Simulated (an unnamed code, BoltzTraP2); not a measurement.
## Band extrema and thermoelectric coefficients of MgO (Periclase)

Wanted: the gap, valleys, effective masses and constant-relaxation-time transport of MgO (Periclase).

Program: the unnamed code. Level of theory: DFT PBEsol, scalar-relativistic, plane waves, PAW. Results are calculated unless marked as measured.

**What experiment says.**

“Electronic structure of alkaline earth and post-transition metal oxides” (2009, arxiv:0908.1581) quotes from earlier work for MgO, rocksalt (bulk crystal): band gap (literature experimental gap) 7.83 eV [Literature value based on experiment; other listed experimental values range from 7.7 to …].

The database entry behind the starting cell differs from later determinations by our own check (about 0.1 % long), so it need not match the best structure at ambient conditions.

## (1) Set-up

Symmetry: Fm-3m, No. 225, cubic system. Conventional cell: a = 4.217 Å, b = 4.217 Å, c = 4.217 Å, α = 90.00°, β = 90.00°, γ = 90.00°. Nearest to Mg lie 6 O at 2.11 Å. O has 6 Mg at 2.11 Å nearest. Farther neighbours and most contacts between anions are not listed.

## (2) A first look on a coarse mesh

A cheap first run: it tells metal from semiconductor and sets the mesh and the occupations of what follows.

Input file input.yaml:

```yaml
crystal:
  lattice:
    - [0.0, 2.1085, 2.1085]
    - [2.1085, 0.0, 2.1085]
    - [2.1085, 2.1085, 0.0]
  atoms:
    - { symbol: Mg, position: [0.0, 0.0, 0.0] }
    - { symbol: O, position: [0.5, 0.5, 0.5] }
kpoints:
  mp_grid: { grid: [8, 8, 8] }
hamiltonian:
  xc: pbesol
scf:
  occupations: { method: gaussian, width: 0.05 }
output:
  forces: true
  stress: true
  eigenvalues: true
```

Launch:

```
$ dft run input.yaml --threads 4 --pin off --max-ram 9216MiB --backend cpu --events-out ev --progress --plain --runs-dir out
```

Numbers of over 12 decimals in the logs are rounded to 6 here.

What it wrote:

```text
Engine: dft, aarch64-unknown-linux-gnu
Pseudopotentials: kind: paw
Pseudopotential: Mg, paw, valence charge 10, recommended cutoff 420 eV (normal), Mg.paw
Pseudopotential: O, paw, valence charge 6, recommended cutoff 420 eV (normal), O.paw
Functional definition: PBEsol
  exchange = pbesol_x
  correlation = pbesol_c
Crystal: 2 atoms, lattice volume = 18.748 Å³
Basis set: ecut = 420 eV, 339 PW (Γ), exchange–correlation on 40×40×40 points (8 copies of the dense FFT grid, shifted against one another)
Bands: 12, of which v1, the nominal top of the filled ones, is band 8 counted from 1 (7 counted from 0)
Symmetry: 48 space group operations
Space group: Fm-3m (ITA 225), of the structure as read, at distance tolerance 2.7e-5 Å
k-points: 29 of 512
Non-local potential: Mg, projectors of the file, l = 0: 3, l = 1: 2, l = 2: 1
Non-local potential: O, projectors of the file, l = 0: 2, l = 1: 2, l = 2: 1
PAW form: soft (Blöchl's): semilocal exchange-correlation on the pseudo side does not see the compensation charge
PAW frozen core: Mg, regenerated for the run's functional, and the local potential with it (the file was generated under x = pbe(κ = 0.804, μ = 0.219515), c = pbe(β = 0.066725))
PAW frozen core: O, regenerated for the run's functional, and the local potential with it (the file was generated under x = pbe(κ = 0.804, μ = 0.219515), c = pbe(β = 0.066725))
PAW one-centre angular grid: Mg, 110 points (default); XC on 64 Gauss nodes
PAW one-centre angular grid: O, 110 points (default); XC on 64 Gauss nodes
Initial density: superposition of atomic densities (neutral atoms: chi_scale 0, normalization atom), corrected by the library's trained network
Initial wavefunctions: pseudopotential atomic-orbital guess
Functional: x = pbesol(κ = 0.804, μ = 0.123457), c = pbesol(β = 0.046)
SCF iter   1: F=—  HF=-2475.880520 eV  |F-HF|=—  |Δ(HF+E_count)|=         —  Δρ=1.45e-2  dr2=3.13e-2  ethr=1.77e-3  ⟨swp⟩=5.6  Hψ=1975  notcnv=0
preconditioner: auto → none  [insulator: Δε(μ)=4.475 eV  Ē_g=18.253 eV  σ=0.050 eV  W_gap=1.00  n_scr=8 (ndim 8)  ℏωp=24.3 eV  f_vac=0.000  D(μ)=0.00/eV (n_scr^D=0)  ε∞_Penn≈2.8]
SCF iter   2: F=—  HF=-2475.872081 eV  |F-HF|=—  |Δ(HF+E_count)|=   8.44e-3  Δρ=4.08e-3  dr2=3.06e-3  ethr=1.96e-4  ⟨swp⟩=2.0  Hψ=685  notcnv=0
SCF iter   3: F=—  HF=-2475.871312 eV  |F-HF|=—  |Δ(HF+E_count)|=   7.69e-4  Δρ=6.55e-4  dr2=4.41e-5  ethr=1.91e-5  ⟨swp⟩=2.0  Hψ=462  notcnv=0
SCF iter   4: F=—  HF=-2475.871287 eV  |F-HF|=—  |Δ(HF+E_count)|=   2.50e-5  Δρ=1.12e-4  dr2=8.76e-7  ethr=2.76e-7  ⟨swp⟩=2.6  Hψ=545  notcnv=0
iter 5 did not close the SCF: its close was put off for the readings that it lacked (scf_convergence_deferred on its scf_iter line)
SCF iter   5: F=-2475.871286 eV  HF=-2475.871286 eV  |F-HF|=1.10e-7  |Δ(HF+E_count)|=   8.20e-7  Δρ=3.64e-5  dr2=9.46e-8  ethr=5.48e-9  ⟨swp⟩=2.0  Hψ=491  notcnv=0
SCF iter   6: F=-2475.871286 eV  HF=-2475.871286 eV  |F-HF|=1.50e-10  |Δ(HF+E_count)|=   5.22e-8  Δρ=3.59e-6  dr2=1.18e-9  ethr=5.92e-10  ⟨swp⟩=2.4  Hψ=1321  notcnv=0
SCF 1 converged in 6 iterations: F = -2475.871286 eV  dr2 = 1.18e-9
  greatest PAW one-centre occupation: 1.000 electrons in one spin orbital (limit 2), on the Mg atom at site 0 (counted from 0), in its partial waves of l = 0
SCF converged after 6 iterations
Free energy (F): -2475.871286 eV
Harris-Foulkes:  -2475.871286 eV  (|F-HF|=1.50e-10)
Internal energy: -2475.871286 eV  (E = F + TS)
E sigma→0 (E₀):  -2475.871286 eV
Fermi energy:    10.270461 eV
--- Per-component energies (eV) ---
  E_band       = -292.845567
  E_kinetic    = 254.883361
  E_local      = -1603.190470  (includes V_loc(G=0)·N_el)
  E_nonlocal   = 143.740726
  E_hartree    = 553.429168
  E_xc         = -103.880280
  E_vxc        = -133.849954  (∫ρ·V_xc dr)
  E_paw        = -433.093580  (= ΣΔE_a)
  E_vpaw       = -61.289565  (= ΣTr[D̂ρ^β])
  E_aug_tail   = 0.002515  (compensation charges beyond the density's cutoff)
  E_ewald      = -1287.856876
  E_core_change = 0.094150  (= ΣΔE_core)
  E_smearing   = -0.000000  (= −TS)
  E_closure    = 0.000000  (closes the sum)
  Σ components = -2475.871286   (vs F -2475.871286, Δ=0.00e0)
--- Forces (eV/Å), atoms counted from 1 ---
  atom   1  Mg    -0.00000000    -0.00000000    -0.00000000
  atom   2  O      0.00000000    -0.00000000     0.00000000
  max |Σ_I F_I| component: 2.06e-29 eV/Å
--- Stress (GPa, compression-positive) ---
       -0.326378       0.000000       0.000000
       -0.000000      -0.326378      -0.000000
        0.000000       0.000000      -0.326378
  P = ⅓ Tr σ = -0.3264 GPa (-3.264 kbar)
--- Band table (eV; the first three rows and the last of 29) ---
  k-point 0: bands = [... 4 lower, -9.2064, 7.9701, 7.9701, 7.9701, 12.5703, 23.6251, 23.6251, 23.6251]
  k-point 1: bands = [... 4 lower, -9.0358, 7.0020, 7.8664, 7.8664, 13.4911, 21.9147, 23.9798, 23.9798]
  k-point 2: bands = [... 4 lower, -8.5929, 5.2857, 7.6287, 7.6287, 14.9280, 20.3712, 24.4681, 24.4681]
  k-point 28: bands = [... 4 lower, -7.5783, 4.9992, 4.9992, 6.1860, 19.4541, 19.4541, 20.0034, 23.3253]
```

It took 0.29 s on 4 threads of Arm Neoverse V2, shared host; peak memory 0.24 GiB; 0.69 s of CPU time.

Reading the cycles: dr2 is the Hartree energy of the density residual (eV), the measure of convergence; HF is the Harris–Foulkes estimate of the energy, which meets the free energy F at convergence.

This step gave:

```
free energy                         : -2475.8713 eV
pressure                            : -0.3264 GPa
energy per atom                     : -1237.9356 eV
volume per atom                     : 9.374 Å³
VBM k                               : 0, 0, 0
CBM k                               : 0, 0, 0
gap on the ground-state mesh        : 4.600 eV
direct gap on the ground-state mesh : 4.600 eV
```

The cell starts near rest (-0.3 GPa), and the mesh shows a gap of 4.60 eV.

## (3) The cell as tabulated

The cell keeps its given size, so that the results do not carry the functional's error in volume. Symmetry or small forces leave the ions in place.

input.yaml, the sections that differ from step 2:

```yaml
kpoints:
  mp_grid: { grid: [10, 10, 10] }
scf:
  occupations: { method: gaussian, width: 0.02 }
output:
  forces: true
  stress: true
  eigenvalues: true
  populations: true
  write_density: true
  write_potential: true
  elf: true
  volumetric_format: npy
# crystal, hamiltonian: as in step 2
```

What it wrote:

```text
[...]
Crystal: 2 atoms, lattice volume = 18.748 Å³
Basis set: ecut = 420 eV, 339 PW (Γ), exchange–correlation on 40×40×40 points (8 copies of the dense FFT grid, shifted against one another)
Bands: 12, of which v1, the nominal top of the filled ones, is band 8 counted from 1 (7 counted from 0)
Symmetry: 48 space group operations
[...]
k-points: 47 of 1000
[...]
SCF iter   1: F=—  HF=-2475.880354 eV  |F-HF|=—  |Δ(HF+E_count)|=         —  Δρ=1.45e-2  dr2=3.12e-2  ethr=1.77e-3  ⟨swp⟩=6.0  Hψ=3318  notcnv=0
[...]
SCF iter   6: F=-2475.871378 eV  HF=-2475.871378 eV  |F-HF|=3.64e-10  |Δ(HF+E_count)|=   6.99e-8  Δρ=3.94e-6  dr2=1.48e-9  ethr=6.25e-10  ⟨swp⟩=8.7  Hψ=3743  notcnv=0
SCF 1 converged in 6 iterations: F = -2475.871378 eV  dr2 = 1.48e-9
[...]
SCF converged after 6 iterations
Free energy (F): -2475.871378 eV
[...]
Internal energy: -2475.871378 eV  (E = F + TS)
E sigma→0 (E₀):  -2475.871378 eV
Fermi energy:    10.270186 eV
[...]
--- Stress (GPa, compression-positive) ---
       -0.321132      -0.000000       0.000000
        0.000000      -0.321132       0.000000
        0.000000       0.000000      -0.321132
  P = ⅓ Tr σ = -0.3211 GPa (-3.211 kbar)
--- Band table (eV; the first three rows and the last of 47) ---
  k-point 0: bands = [... 4 lower, -9.2065, 7.9700, 7.9700, 7.9700, 12.5702, 23.6251, 23.6251, 23.6251]
  k-point 1: bands = [... 4 lower, -9.0960, 7.3079, 7.9021, 7.9021, 13.2047, 22.3480, 23.8624, 23.8624]
  k-point 2: bands = [... 4 lower, -8.7924, 5.9759, 7.7307, 7.7307, 14.3986, 20.8298, 24.3404, 24.3404]
  k-point 46: bands = [... 4 lower, -7.5847, 4.6154, 5.4262, 6.2255, 18.8116, 19.6784, 19.9935, 23.7337]
--- Löwdin populations: 2 sites ---
  site symbol       q [e]
     0     Mg      8.4738
     1      O      7.3745
  spilling = 0.009484 (of n_electrons = 16.000000)
```

Wall time 0.42 s (4 threads); peak memory 0.26 GiB; 1.2 s of CPU time.

Numbers from this step:

```
free energy     : -2475.8714 eV
pressure        : -0.3211 GPa
energy per atom : -1237.9357 eV
```

ELF in the ac plane of the conventional cell at fractional y = 0.000, with atoms of Mg and O within 0.2 Å of it. It is the smooth field of the valence electrons, not physical close to the nuclei.

Ten even steps from '_' (0.06) to '@' (0.81), each cell a mean:
```
--==..::%%@@##**@@@@++__----
--::__..**@@@@@@@@%%==__..--
________--**%%%%##++..______
++++--..__..::::::..__..==++
@@@@##--____......__..++%%@@
%%@@@@++__::====--..::##@@@@
==%%@@++__----::==..::%%@@**
**@@@@++__------==..::%%@@##
@@@@%%==__..----::__..**@@@@
%%##++..______________--**%%
::::..__..==++++++--..__..::
....__..++%%@@@@@@##--____..
==--..::##@@@@%%@@@@++__::==
::==..::%%@@**==%%@@++__----
```
Columns run along a (4.2 Å), rows up along c (4.2 Å), edges of the conventional cell, whose origin can differ from the input's. Atoms in or near the plane, at fractional coordinates: Mg at (0.00, 0.00), Mg at (0.50, 0.50), O at (0.50, 0.00), O at (0.00, 0.50).

Valence density in the ac plane of the conventional cell at fractional y = 0.000, with atoms of Mg and O within 0.2 Å of it. It is the smooth field of the valence electrons, not physical close to the nuclei.

Ten steps, logarithmic in the rise over the least value, from '_' (0 e/Å³) to '@' (26 e/Å³), each cell a mean:
```
@@##::__::==****++--....++%%
++--____..--==++==::____::++
..________..::::::..______..
....__________..__________..
----..______::--..____..::--
**++--..__--##%%++..__::==++
##**--....++@@@@%%--..::++**
**++--....++%%@@##::__::==**
++==::____::++++--____..--==
::::..______....________..::
..__________......__________
--..____..::------..______::
%%++..__::==++**++--..__--##
@@%%--..::++**##**--....++@@
```
Columns run along a (4.2 Å), rows up along c (4.2 Å), edges of the conventional cell, whose origin can differ from the input's. Atoms in or near the plane, at fractional coordinates: Mg at (0.00, 0.00), Mg at (0.50, 0.50), O at (0.50, 0.00), O at (0.00, 0.50).

Electrostatic potential energy in the ac plane of the conventional cell at fractional y = 0.000, with atoms of Mg and O within 0.2 Å of it. With pseudopotentials it is smooth inside the atoms' cores, unlike the true potential.

Ten even steps from '_' (-65 eV) to '@' (11 eV), each cell a mean:
```
__::##@@@@**==--++%%@@%%++__
==**%%@@@@@@****##@@@@@@##++
%%%%@@@@@@@@@@@@@@@@@@@@@@%%
@@@@@@@@@@@@@@@@@@@@@@@@@@@@
%%@@@@@@@@%%##**##@@@@@@@@%%
==**@@@@%%**::..==##@@@@##++
::==%%@@%%==____..**@@@@**--
--++%%@@%%++____::##@@@@**==
**##@@@@@@##++==**%%@@@@@@**
@@@@@@@@@@@@%%%%%%@@@@@@@@@@
@@@@@@@@@@@@@@@@@@@@@@@@@@@@
**##@@@@@@@@%%%%@@@@@@@@%%##
..==##@@@@##++==**@@@@%%**::
__..**@@@@**--::==%%@@%%==__
```
Columns run along a (4.2 Å; values clipped at the 3rd and 97th percentile), rows up along c (4.2 Å), edges of the conventional cell, whose origin can differ from the input's. Atoms in or near the plane, at fractional coordinates: Mg at (0.00, 0.00), Mg at (0.50, 0.50), O at (0.50, 0.00), O at (0.00, 0.50).

## (4) Band mesh and path

Transport needs the bands over the whole zone. They are solved at fixed density on 24×24×24 points, with empty bands.

input.yaml, the sections that differ from step 3:

```yaml
kpoints:
  mp_grid: { grid: [10, 10, 10] }
  band_path:
    path:
      - [[0.0, 0.0, 0.0], [0.5, 0.0, 0.5], [0.625, 0.25, 0.625]]
      - [[0.375, 0.375, 0.75], [0.0, 0.0, 0.0], [0.5, 0.5, 0.5], [0.5, 0.25, 0.75], [0.5, 0.0, 0.5]]
    npoints: 8
scf:
  occupations: { method: gaussian, width: 0.01 }
  n_extra_bands: 8
output:
  eigenvalues: true
  boltztrap: { nscf_kmesh: [24, 24, 24] }
checkpoint:
  read: start.run
  write: ck
  compress: false
  write_wavefunctions: false
  write_every: 100000
# crystal, hamiltonian: as in step 3
```

What it wrote:

```text
Warning: checkpoint.read: basis.xc_grid differs: saved 2, current 1 (points along each axis for each point of the dense box; where the key is left out runs that use forces, runs that use the stress, dielectric runs by a finite field, finite-displacement phonons, runs of phonons.displacement_patterns under a GGA or a meta-GGA, phonons by method: dfpt, dielectric runs by the response, runs on support functions, runs on [...]
[...]
Crystal: 2 atoms, lattice volume = 18.748 Å³
Basis set: ecut = 420 eV, 339 PW (Γ)
Bands: 16, of which v1, the nominal top of the filled ones, is band 8 counted from 1 (7 counted from 0)
Symmetry: 48 space group operations
[...]
k-points: 47 of 1000
[...]
iter 1 solved again at ethr=8.83e-8 eV; its pass at ethr=3.10e-3 eV (dr2=1.41e-5 eV) is discarded
SCF iter   1: F=—  HF=-2475.871403 eV  |F-HF|=—  |Δ(HF+E_count)|=         —  Δρ=4.53e-6  dr2=2.21e-9  ethr=8.83e-8  ⟨swp⟩=3.0  Hψ=6016  notcnv=0
eigensolver tolerance schedule: the retry pair's looser diagonalisation over-reported the residual by 6390.23 of it (diagonalisation noise at 0.22 of the residual, at the tolerance the schedule requests for it); recorded, not acted on — ethr = c·dr2/N_el stays at c = 1.0e-1
[...]
SCF iter   6: F=-2475.871403 eV  HF=-2475.871403 eV  |F-HF|=9.09e-13  |Δ(HF+E_count)|=  4.55e-13  Δρ=1.08e-9  dr2=1.00e-16  ethr=1.00e-12  ⟨swp⟩=1.0  Hψ=1692  notcnv=0
SCF 1 converged in 6 iterations: F = -2475.871403 eV  dr2 = 1.00e-16
[...]
NSCF: frozen V_eff on 50 k-points
[...]
SCF converged after 6 iterations
Free energy (F): -2475.871403 eV
[...]
Internal energy: -2475.871403 eV  (E = F + TS)
E sigma→0 (E₀):  -2475.871403 eV
Fermi energy:    10.270201 eV
[...]
--- Band table (eV; the first three rows and the last of 47) ---
  k-point 0: bands = [... 4 lower, -9.2065, 7.9701, 7.9701, 7.9701, 12.5703, 23.6252, 23.6252, 23.6252, ... 4 higher]
  k-point 1: bands = [... 4 lower, -9.0959, 7.3079, 7.9021, 7.9021, 13.2048, 22.3481, 23.8625, 23.8625, ... 4 higher]
  k-point 2: bands = [... 4 lower, -8.7923, 5.9759, 7.7307, 7.7307, 14.3987, 20.8299, 24.3405, 24.3405, ... 4 higher]
  k-point 46: bands = [... 4 lower, -7.5846, 4.6155, 5.4262, 6.2255, 18.8116, 19.6784, 19.9936, 23.7338, ... 4 higher]
```

Wall time 1.4 s (4 threads); peak memory 0.28 GiB; 4.8 s of CPU time.

Electronic bands along the path, in eV, zero at the Fermi level of the run; v1 is the highest filled band, c1 the lowest empty one:

```tsv
point	v3	v2	v1	c1
Γ	-2.30	-2.30	-2.30	2.30
halfway	-4.96	-3.04	-3.04	5.65
X	-6.40	-3.65	-3.65	6.65
halfway	-6.25	-4.11	-3.60	7.04
U	-5.81	-5.03	-3.45	7.63
jump to K	-5.81	-5.03	-3.45	7.63
halfway	-5.26	-3.49	-2.69	5.74
Γ	-2.30	-2.30	-2.30	2.30
halfway	-4.99	-2.64	-2.64	4.66
L	-6.96	-2.95	-2.95	5.43
halfway	-6.33	-4.25	-3.29	7.21
W	-5.27	-5.27	-4.08	9.18
halfway	-6.10	-4.21	-3.87	7.54
X	-6.40	-3.65	-3.65	6.65
```

The electronic bands as a text plot (rows in eV, shown from -7.0 to 8.3 only):

```
    8.0 |                  +                           +
    7.3 |         +    ++++ ++                        +      ++
    6.7 |       ++ ++++       ++                     +         ++
    6.1 |                                           +
    5.4 |     ++                +              +++++
    4.8 |    +                   ++         +++
    4.2 |                                  +
    3.5 |  ++                      ++    ++
    2.9 | +                          +
    2.3 |+                            +++
    1.6 |
    1.0 |
    0.4 |
   -0.3 |
   -0.9 |
   -1.6 |
   -2.2 |**                        ********
   -2.8 | ******            **********  *  ***********
   -3.5 |  **   ************    *  **    **         * ***      **
   -4.1 |    *        ***     **           *         **  *******
   -4.7 |     **         ** **   **         *          **  **
   -5.4 |       **         *    *                        ***
   -6.0 |         ***  **** ****             **        **   ***
   -6.6 |            **                        ********        **
         Γ           X  U|K            Γ         L        W     X
```

On this path the gap is direct, 4.60 eV, with the valence top at Γ and the conduction bottom at Γ.

## (5) Effective masses

The curvature is taken from levels at small steps around each extremum, in 13 directions and at two step lengths.

input.yaml, the sections that differ from step 4:

```yaml
kpoints:
  mp_grid: { grid: [10, 10, 10] }
output:
  eigenvalues: true
  eigenstates:
    kpoints:
      - [0.0, 0.0, 0.0]
      - [0.0, 0.002684626, 0.002684626]
      - [0.002684626, 0.0, 0.002684626]
      - [0.002684626, 0.002684626, 0.0]
      - [0.001898317, 0.001898317, 0.003796634]
      - [-0.001898317, 0.001898317, 0.0]
      - [0.001898317, 0.003796634, 0.001898317]
      - [-0.001898317, 0.0, 0.001898317]
      [... 98 more points cut here ...]
# crystal, hamiltonian, scf, checkpoint: as in step 4
```

What it wrote:

```text
[...]
Crystal: 2 atoms, lattice volume = 18.748 Å³
Basis set: ecut = 420 eV, 339 PW (Γ)
Bands: 16, of which v1, the nominal top of the filled ones, is band 8 counted from 1 (7 counted from 0)
Symmetry: 48 space group operations
[...]
k-points: 47 of 1000
[...]
SCF iter   6: F=-2475.871403 eV  HF=-2475.871403 eV  |F-HF|=9.09e-13  |Δ(HF+E_count)|=  4.55e-13  Δρ=1.08e-9  dr2=1.00e-16  ethr=1.00e-12  ⟨swp⟩=1.0  Hψ=1692  notcnv=0
SCF 1 converged in 6 iterations: F = -2475.871403 eV  dr2 = 1.00e-16
[...]
SCF converged after 6 iterations
Free energy (F): -2475.871403 eV
[...]
Internal energy: -2475.871403 eV  (E = F + TS)
E sigma→0 (E₀):  -2475.871403 eV
Fermi energy:    10.270201 eV
[...]
--- Band table (eV; the first three rows and the last of 47) ---
  k-point 0: bands = [... 4 lower, -9.2065, 7.9701, 7.9701, 7.9701, 12.5703, 23.6252, 23.6252, 23.6252, ... 4 higher]
  k-point 1: bands = [... 4 lower, -9.0959, 7.3079, 7.9021, 7.9021, 13.2048, 22.3481, 23.8625, 23.8625, ... 4 higher]
  k-point 2: bands = [... 4 lower, -8.7923, 5.9759, 7.7307, 7.7307, 14.3987, 20.8299, 24.3405, 24.3405, ... 4 higher]
  k-point 46: bands = [... 4 lower, -7.5846, 4.6155, 5.4262, 6.2255, 18.8116, 19.6784, 19.9936, 23.7338, ... 4 higher]
```

Wall time 0.66 s (4 threads); peak memory 0.25 GiB; 2 s of CPU time.

This step gave:

```yaml
gap: 4.600 eV
least_direct_gap_at_the_extrema: 4.600 eV
```

Principal masses from central differences at 0.008 and 0.03 1/Å; none where several bands meet, where no mass tensor could be fitted or where the gap at the point is too small for a parabola. Band extrema:

```tsv
band	point	k1	k2	k3	valleys in the zone	degeneracy	E - E_VBM (eV)	direct gap there (eV)	m1 (m_e)	m2 (m_e)	m3 (m_e)	DOS mass of one valley (m_e)	conductivity mass (m_e)	non-parabolicity (1/eV)
conduction	Γ	0	0	0	1	1	4.6	4.6	0.34	0.34	0.34	0.34	0.34	-
valence	Γ	0	0	0	1	3	0	4.6	-	-	-	-	-	-
```

Cartesian directions of the cell. Directional masses, by row:

```tsv
band	point	branch from the edge	offset from the edge (eV)	m along 100 (m_e)	m along 010 (m_e)	m along 001 (m_e)	m along 110 (m_e)	m along 101 (m_e)	m along 011 (m_e)	m along 111 (m_e)
conduction	Γ	1	0	0.34	0.34	0.34	0.34	0.34	0.34	0.34
valence	Γ	1	0	2.09	2.09	2.09	5.68	5.68	5.68	3.61
valence	Γ	2	0	2.09	2.09	2.09	2.09	2.09	2.09	3.61
valence	Γ	3	0	0.381	0.381	0.381	0.341	0.341	0.341	0.33
```

Band alignment, in eV, zero at the valence-band maximum:

```tsv
	energy (eV)
conduction Γ	4.60
valence Γ	0.00
valence Γ	0.00
valence Γ	0.00
```

The refined gap is 4.600 eV, within a few meV of the value on the ground-state mesh. The valence top is threefold here, which spin–orbit coupling would split.

(Part 1 of 2 ends here.)

[Launcher and loader lines and one remark on files are left out of these logs.]

[Logs are printed without paths, hosts, clocks, repeated set-up lines and the standing remarks that a program may print on its own settings, such as how far it seeks lower states.]

[Hosts, paths, dates, database ids (printed as entryN), source tags and the programs' standing remarks are cut or masked in the printed files.]
